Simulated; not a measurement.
# Lattice dynamics of CsYbCl3 (Pm-3m), part 2 of 3

Task: relax CsYbCl3 (Pm-3m), then find its harmonic phonons.

DFT PBEsol+U, scalar-relativistic, plane waves, PAW.

So far. Step 3 (Relaxing to small forces for the phonons): The forces vanish by symmetry and the pressure is 0.004 GPa, within the tolerances set. The cell now holds 31.06 Å³/atom. The relaxed cell has a = 5.375 Å (conventional setting).

**4. Modes at Γ**

The zone centre comes first: it holds the modes that light can see, as far as symmetry allows. The response to a homogeneous field gives the Born charges and the dielectric tensor.

Input file input.yaml:

```yaml
crystal:
  lattice:
    - [5.3753260302, 0.0, 0.0]
    - [0.0, 5.3753260302, 0.0]
    - [0.0, 0.0, 5.3753260302]
  atoms:
    - { symbol: Cs, position: [0.0, 0.0, 0.0] }
    - { symbol: Yb, position: [0.5, 0.5, 0.5] }
    - { symbol: Cl, position: [0.5, 0.5, 0.0] }
    - { symbol: Cl, position: [0.5, 0.0, 0.5] }
    - { symbol: Cl, position: [0.0, 0.5, 0.5] }
kpoints:
  mp_grid: { grid: [4, 4, 4] }
hamiltonian:
  xc: pbesol
  hubbard: { sites: [{ species: Yb, l: f, u_eff: 6.0 }] }
scf:
  occupations: { method: fixed }
  convergence: { dr2_threshold: 1.0e-10 }
output:
  eigenvalues: true
phonons:
  method: dfpt
  dielectric: true
  rigid_motions: translations
```

On the command line:

```console
$ dft run input.yaml --threads 8 --pin off --max-ram 14336MiB --backend cpu --events-out ev --progress --plain --runs-dir out
```

Numbers of over 12 decimals in the logs are rounded to 6 here.

The program printed:

```text
[...]
Crystal: 5 atoms, lattice volume = 155.315 Å³
Basis set: ecut = 420 eV, 2969 PW (Γ), exchange–correlation on 72×72×72 points (8 copies of the dense FFT grid, shifted against one another)
Bands: 33, of which v1, the nominal top of the filled ones, is band 27 counted from 1 (26 counted from 0)
Symmetry: 48 space group operations
k-points: 30 of 64 (irreducible under 2 space group operations, time reversal used)
[...]
SCF iter   1: F=—  HF=-22457.016374 eV  |F-HF|=—  |Δ(HF+E_count)|=         —  Δρ=4.07e-2  dr2=3.50e0  ethr=3.10e-3  ⟨swp⟩=5.7  Hψ=3428  notcnv=0  defer=93
[...]
SCF iter  12: F=-22455.637090 eV  HF=-22455.637090 eV  |F-HF|=0.00e0  |Δ(HF+E_count)|=  1.02e-10  Δρ=7.47e-8  dr2=1.36e-11  ethr=1.00e-12  ⟨swp⟩=16.7  Hψ=8216  notcnv=0
SCF 1 converged in 12 iterations: F = -22455.637090 eV  dr2 = 1.36e-11
[...]
NSCF: frozen V_eff on 10 k-points
[...]
DFPT response loops at q = (0, 0, 0) (fractional): preconditioner auto → Resta (q_TF=auto, 2.288 Å⁻¹)  ε∞=4.4 (no band partly filled); β = 1.00, the filter's whole step (`scf.mixing.beta` (0.50) is not read by the response loops at its default; to damp them type it under 1.00, their step now; it binds the ground state too); Anderson in place of MSR1; while a model of the screening serves, it and β = 1 on shorter waves in the place of filter and β
DFPT response loops at Γ: preconditioner auto → Resta (q_TF=auto, 2.288 Å⁻¹)  ε∞=4.4 (no band partly filled); β = 1.00, the filter's whole step (`scf.mixing.beta` (0.50) is not read by the response loops at its default; to damp them type it under 1.00, their step now; it binds the ground state too); Broyden in place of MSR1
── the response to a field inside a basis, on 4×4×4 k-points: an SCF that follows is theirs, and a resumed run solves both again ──
Bands: 28, of which v1, the nominal top of the filled ones, is band 27 counted from 1 (26 counted from 0)
k-points: 4 of 64
[...]
Eigensolver: Dense (4 Hₖ)
SCF iter   1: F=—  HF=-22455.611654 eV  |F-HF|=—  |Δ(HF+E_count)|=         —  Δρ=2.17e-4  dr2=1.41e-5  ethr=1.00e-1
[...]
SCF iter   7: F=-22455.611670 eV  HF=-22455.611670 eV  |F-HF|=7.28e-12  |Δ(HF+E_count)|=  7.28e-11  Δρ=7.88e-8  dr2=1.37e-11  ethr=1.00e-12
SCF 1 converged in 7 iterations: F = -22455.611670 eV  dr2 = 1.37e-11
DFPT response loops at Γ: preconditioner auto → none (the input reference at scf.mixing.eps_inf says where Resta's filter doesn't serve); β = 0.50; Broyden in place of MSR1
SCF converged after 12 iterations
Free energy (F): -22455.637090 eV
[...]
Internal energy: -22455.637090 eV  (E = F + TS)
E sigma→0 (E₀):  -22455.637090 eV
Fermi energy:    5.240840 eV
[...]
--- Band table (eV; the first three rows and the last of 30) ---
  k-point 0: bands = [... 23 lower, 5.0878, 5.2408, 5.2408, 5.2408, 8.3157, 8.7887, 8.7887, 8.7887, ... 2 higher]
  k-point 1: bands = [... 23 lower, 5.0873, 5.1293, 5.2103, 5.2103, 8.9499, 9.0454, 9.4843, 9.4843, ... 2 higher]
  k-point 2: bands = [... 23 lower, 5.0705, 5.0871, 5.1958, 5.1958, 9.1604, 10.1010, 10.1076, 10.5608, ... 2 higher]
  k-point 29: bands = [... 23 lower, 4.9807, 4.9885, 4.9885, 4.9885, 9.9487, 9.9487, 9.9487, 10.5384, ... 2 higher]
Occupation matrices written to <dir>
--- Phonons (Γ-DFPT): 4 representative perturbations + reference (Σ response iterations 28) ---
  k mesh reduced under 2 symmetry operations, with k and −k counted as one. Each operation leaves every solved perturbation unchanged. A smaller set is not considered because the run has a Hubbard term
  ASR residual: 1.222e-4 → 0.000e0 eV/Å²; symmetrization residual: 3.240e-8 eV/Å²
  ASR residual per site (eV/Å²): 1.20e-5 1.22e-4 3.87e-5 3.87e-5 3.87e-5
  Γ frequencies (cm⁻¹): 0.00 0.00 0.00 35.71 35.71 35.71 57.86 57.86 57.86 74.73 74.73 74.73 235.18 235.18 235.18
  ε∞ (high-frequency dielectric tensor):
        3.014014    -0.000000     0.000000
       -0.000000     3.014014     0.000000
        0.000000     0.000000     3.014014
  ε⁰ (static dielectric tensor: ions relaxed, cell fixed):
       13.575673    -0.000000    -0.000000
       -0.000000    13.575673     0.000000
       -0.000000     0.000000    13.575673
  ε⁰ − ε∞ (ionic part):
       10.561659    -0.000000    -0.000000
       -0.000000    10.561659     0.000000
       -0.000000     0.000000    10.561659
  softest optical mode at Γ: 35.71 cm⁻¹; the repairs (sum rule, projections) moved no ω² at Γ by more than (0.55 cm⁻¹)²
  Born effective charges Z* (e; rows j = field, columns β = displacement):
    site 0:
         1.34326    0.00000   -0.00000
        -0.00000    1.34326    0.00000
         0.00000    0.00000    1.34326
    site 1:
         2.45539    0.00000   -0.00000
         0.00000    2.45539    0.00000
         0.00000    0.00000    2.45539
    site 2:
        -0.91658    0.00000    0.00000
        -0.00000   -0.91658    0.00000
         0.00000    0.00000   -1.96548
    site 3:
        -0.91658    0.00000    0.00000
         0.00000   -1.96548    0.00000
        -0.00000    0.00000   -0.91658
    site 4:
        -1.96548   -0.00000   -0.00000
         0.00000   -0.91658    0.00000
         0.00000    0.00000   -0.91658
  Z* charge neutrality: 1.918e-2 e pre-enforcement
  solved inside a basis spanned on kpoints, on 4×4×4 k-points, its susceptibility summed on 8×8×8: ε∞ is read to err by 9.3e-3, Z* by 3.1e-2 e (field_mesh: kpoints solves on kpoints); Z* is corrected for what the basis lacks
  optical modes at Γ without the LO–TO term, one row a degenerate level:
      ω (cm⁻¹)  modes    IR ((D/Å)²/amu)
         35.71      3             1.7448
         57.86      3             0.0000
         74.73      3             4.4369
        235.18      3             7.9921
  optical modes at Γ + LO–TO along q̂ = [1.0000, 0.0000, 0.0000]:
      ω (cm⁻¹)  modes    IR ((D/Å)²/amu)
         35.71      2             1.1632
         45.95      1             0.0504
         57.86      3             0.0000
         74.73      2             2.9579
        109.96      1             1.1651
        235.18      2             5.3281
        263.62      1             3.5090
  optical modes at Γ + LO–TO along q̂ = [0.0000, 1.0000, 0.0000]:
      ω (cm⁻¹)  modes    IR ((D/Å)²/amu)
         35.71      2             1.1632
         45.95      1             0.0504
         57.86      3             0.0000
         74.73      2             2.9579
        109.96      1             1.1651
        235.18      2             5.3281
        263.62      1             3.5090
  optical modes at Γ + LO–TO along q̂ = [0.0000, 0.0000, 1.0000]:
      ω (cm⁻¹)  modes    IR ((D/Å)²/amu)
         35.71      2             1.1632
         45.95      1             0.0504
         57.86      3             0.0000
         74.73      2             2.9579
        109.96      1             1.1651
        235.18      2             5.3281
        263.62      1             3.5090
```

Run time: 15 s. Hardware: 8 threads of Intel Xeon Platinum 8559C (Emerald Rapids), shared host; peak memory 1.9 GiB; 92 s of CPU time.

Reading the cycles: dr2 is the Hartree energy of the density residual (eV), the measure of convergence; HF is the Harris–Foulkes estimate of the energy, which meets the free energy F at convergence.

This step gave:

- sum-rule residual before enforcement: 1.22e-4 eV/Å²
- miss of the charge sum rule: 0.01918 e
- estimated error of the dielectric tensor: 0.009282
- estimated error of the Born charges: 0.03077 e
- point group: m-3m
- highest optical mode at the zone centre (no LO-TO term): 235.2 cm⁻¹
- lowest optical zone-centre mode: 35.71 cm⁻¹
- mean high-frequency dielectric constant: 3.014
- largest Born charge (third of the trace): 2.455 e
- mean static dielectric constant: 13.58
- top of the zone-centre spectrum with the field: 263.6 cm⁻¹

Without the LO-TO term. Patterns of degenerate modes are one choice out of their space. The modes at Γ (shares of kinetic energy by element, %):

| mode | frequency (cm⁻¹) | symmetry | Cs % | Yb % | Cl % |
| --- | --- | --- | --- | --- | --- |
| 1 | 0.0 | acoustic | 32 | 42 | 26 |
| 2 | 0.0 | acoustic | 32 | 42 | 26 |
| 3 | 0.0 | acoustic | 32 | 42 | 26 |
| 4 | 35.7 | T1u | 67 | 17 | 16 |
| 5 | 35.7 | T1u | 67 | 17 | 16 |
| 6 | 35.7 | T1u | 67 | 17 | 16 |
| 7 | 57.9 | T2u | 0 | 0 | 100 |
| 8 | 57.9 | T2u | 0 | 0 | 100 |
| 9 | 57.9 | T2u | 0 | 0 | 100 |
| 10 | 74.7 | T1u | 0 | 31 | 69 |
| 11 | 74.7 | T1u | 0 | 31 | 69 |
| 12 | 74.7 | T1u | 0 | 31 | 69 |
| 13 | 235.2 | T1u | 0 | 11 | 89 |
| 14 | 235.2 | T1u | 0 | 11 | 89 |
| 15 | 235.2 | T1u | 0 | 11 | 89 |

Displacements in mode 5 (35.7 cm⁻¹), the largest set to 1:
```
Cs1  1.00 -0.25  0.28
Yb2 -0.43  0.11 -0.12
Cl3 -0.59  0.15 -0.12
Cl4 -0.59  0.11 -0.16
Cl5 -0.44  0.15 -0.16
```

Displacements in mode 8 (57.9 cm⁻¹), the largest set to 1:
```
Cs1  0.00  0.00  0.00
Yb2  0.00  0.00  0.00
Cl3 -0.37 -0.06  0.00
Cl4  0.37  0.00 -1.00
Cl5  0.00  0.06  1.00
```

Optical modes at the zone centre, without and with the macroscopic field of the longitudinal modes; each column is sorted by frequency, so a row need not hold one and the same mode. Modes with and without the field, by row:

```
rank among optical modes  no field (cm⁻¹)  q along (1, 0, 0) (cm⁻¹)
                       1             35.7                      35.7
                       2             35.7                      35.7
                       3             35.7                        46
                       4             57.9                      57.9
                       5             57.9                      57.9
                       6             57.9                      57.9
                       7             74.7                      74.7
                       8             74.7                      74.7
                       9             74.7                       110
                      10            235.2                     235.2
                      11            235.2                     235.2
                      12            235.2                     263.6
```

Born charge (rows field, columns displacement) (e), principal values of the symmetric part by kind of site:

```
atom  atoms with these values    low  middle   high   mean
 Cs1                        1   1.34    1.34   1.34   1.34
 Yb2                        1   2.46    2.46   2.46   2.46
 Cl3                        3  -1.97   -0.92  -0.92  -1.27
```

In full for Yb2:

```
2.46 0.00 0.00
0.00 2.46 0.00
0.00 0.00 2.46
```

High-frequency dielectric tensor:

```
3.01 0.00 0.00
0.00 3.01 0.00
0.00 0.00 3.01
```

Static dielectric tensor (ions relaxed, fixed cell):

```
13.58  0.00  0.00
 0.00 13.58  0.00
 0.00  0.00 13.58
```

Transverse modes. Lines of the infrared spectrum (strongest = 100):

```
position (cm⁻¹)  label  relative intensity
             36    T1u                  22
             58    T2u                 0.0
             75    T1u                  56
            235    T1u                 100
```

Before it was imposed, the acoustic sum rule was missed by 1.2e-4 eV/Å² and the charge sum rule by 0.019 e. Small misses are needed for a sound result but don't prove that mesh and cutoff are converged. The lowest optical mode is real, 35.7 cm⁻¹.

[end of part 2 of 3]

[Logs are printed without paths, hosts, clocks, repeated set-up lines and the standing remarks that a program may print on its own settings, such as how far it seeks lower states.]

[Hosts, paths, dates, database ids (printed as entryN), source tags and the programs' standing remarks are cut or masked in the printed files.]
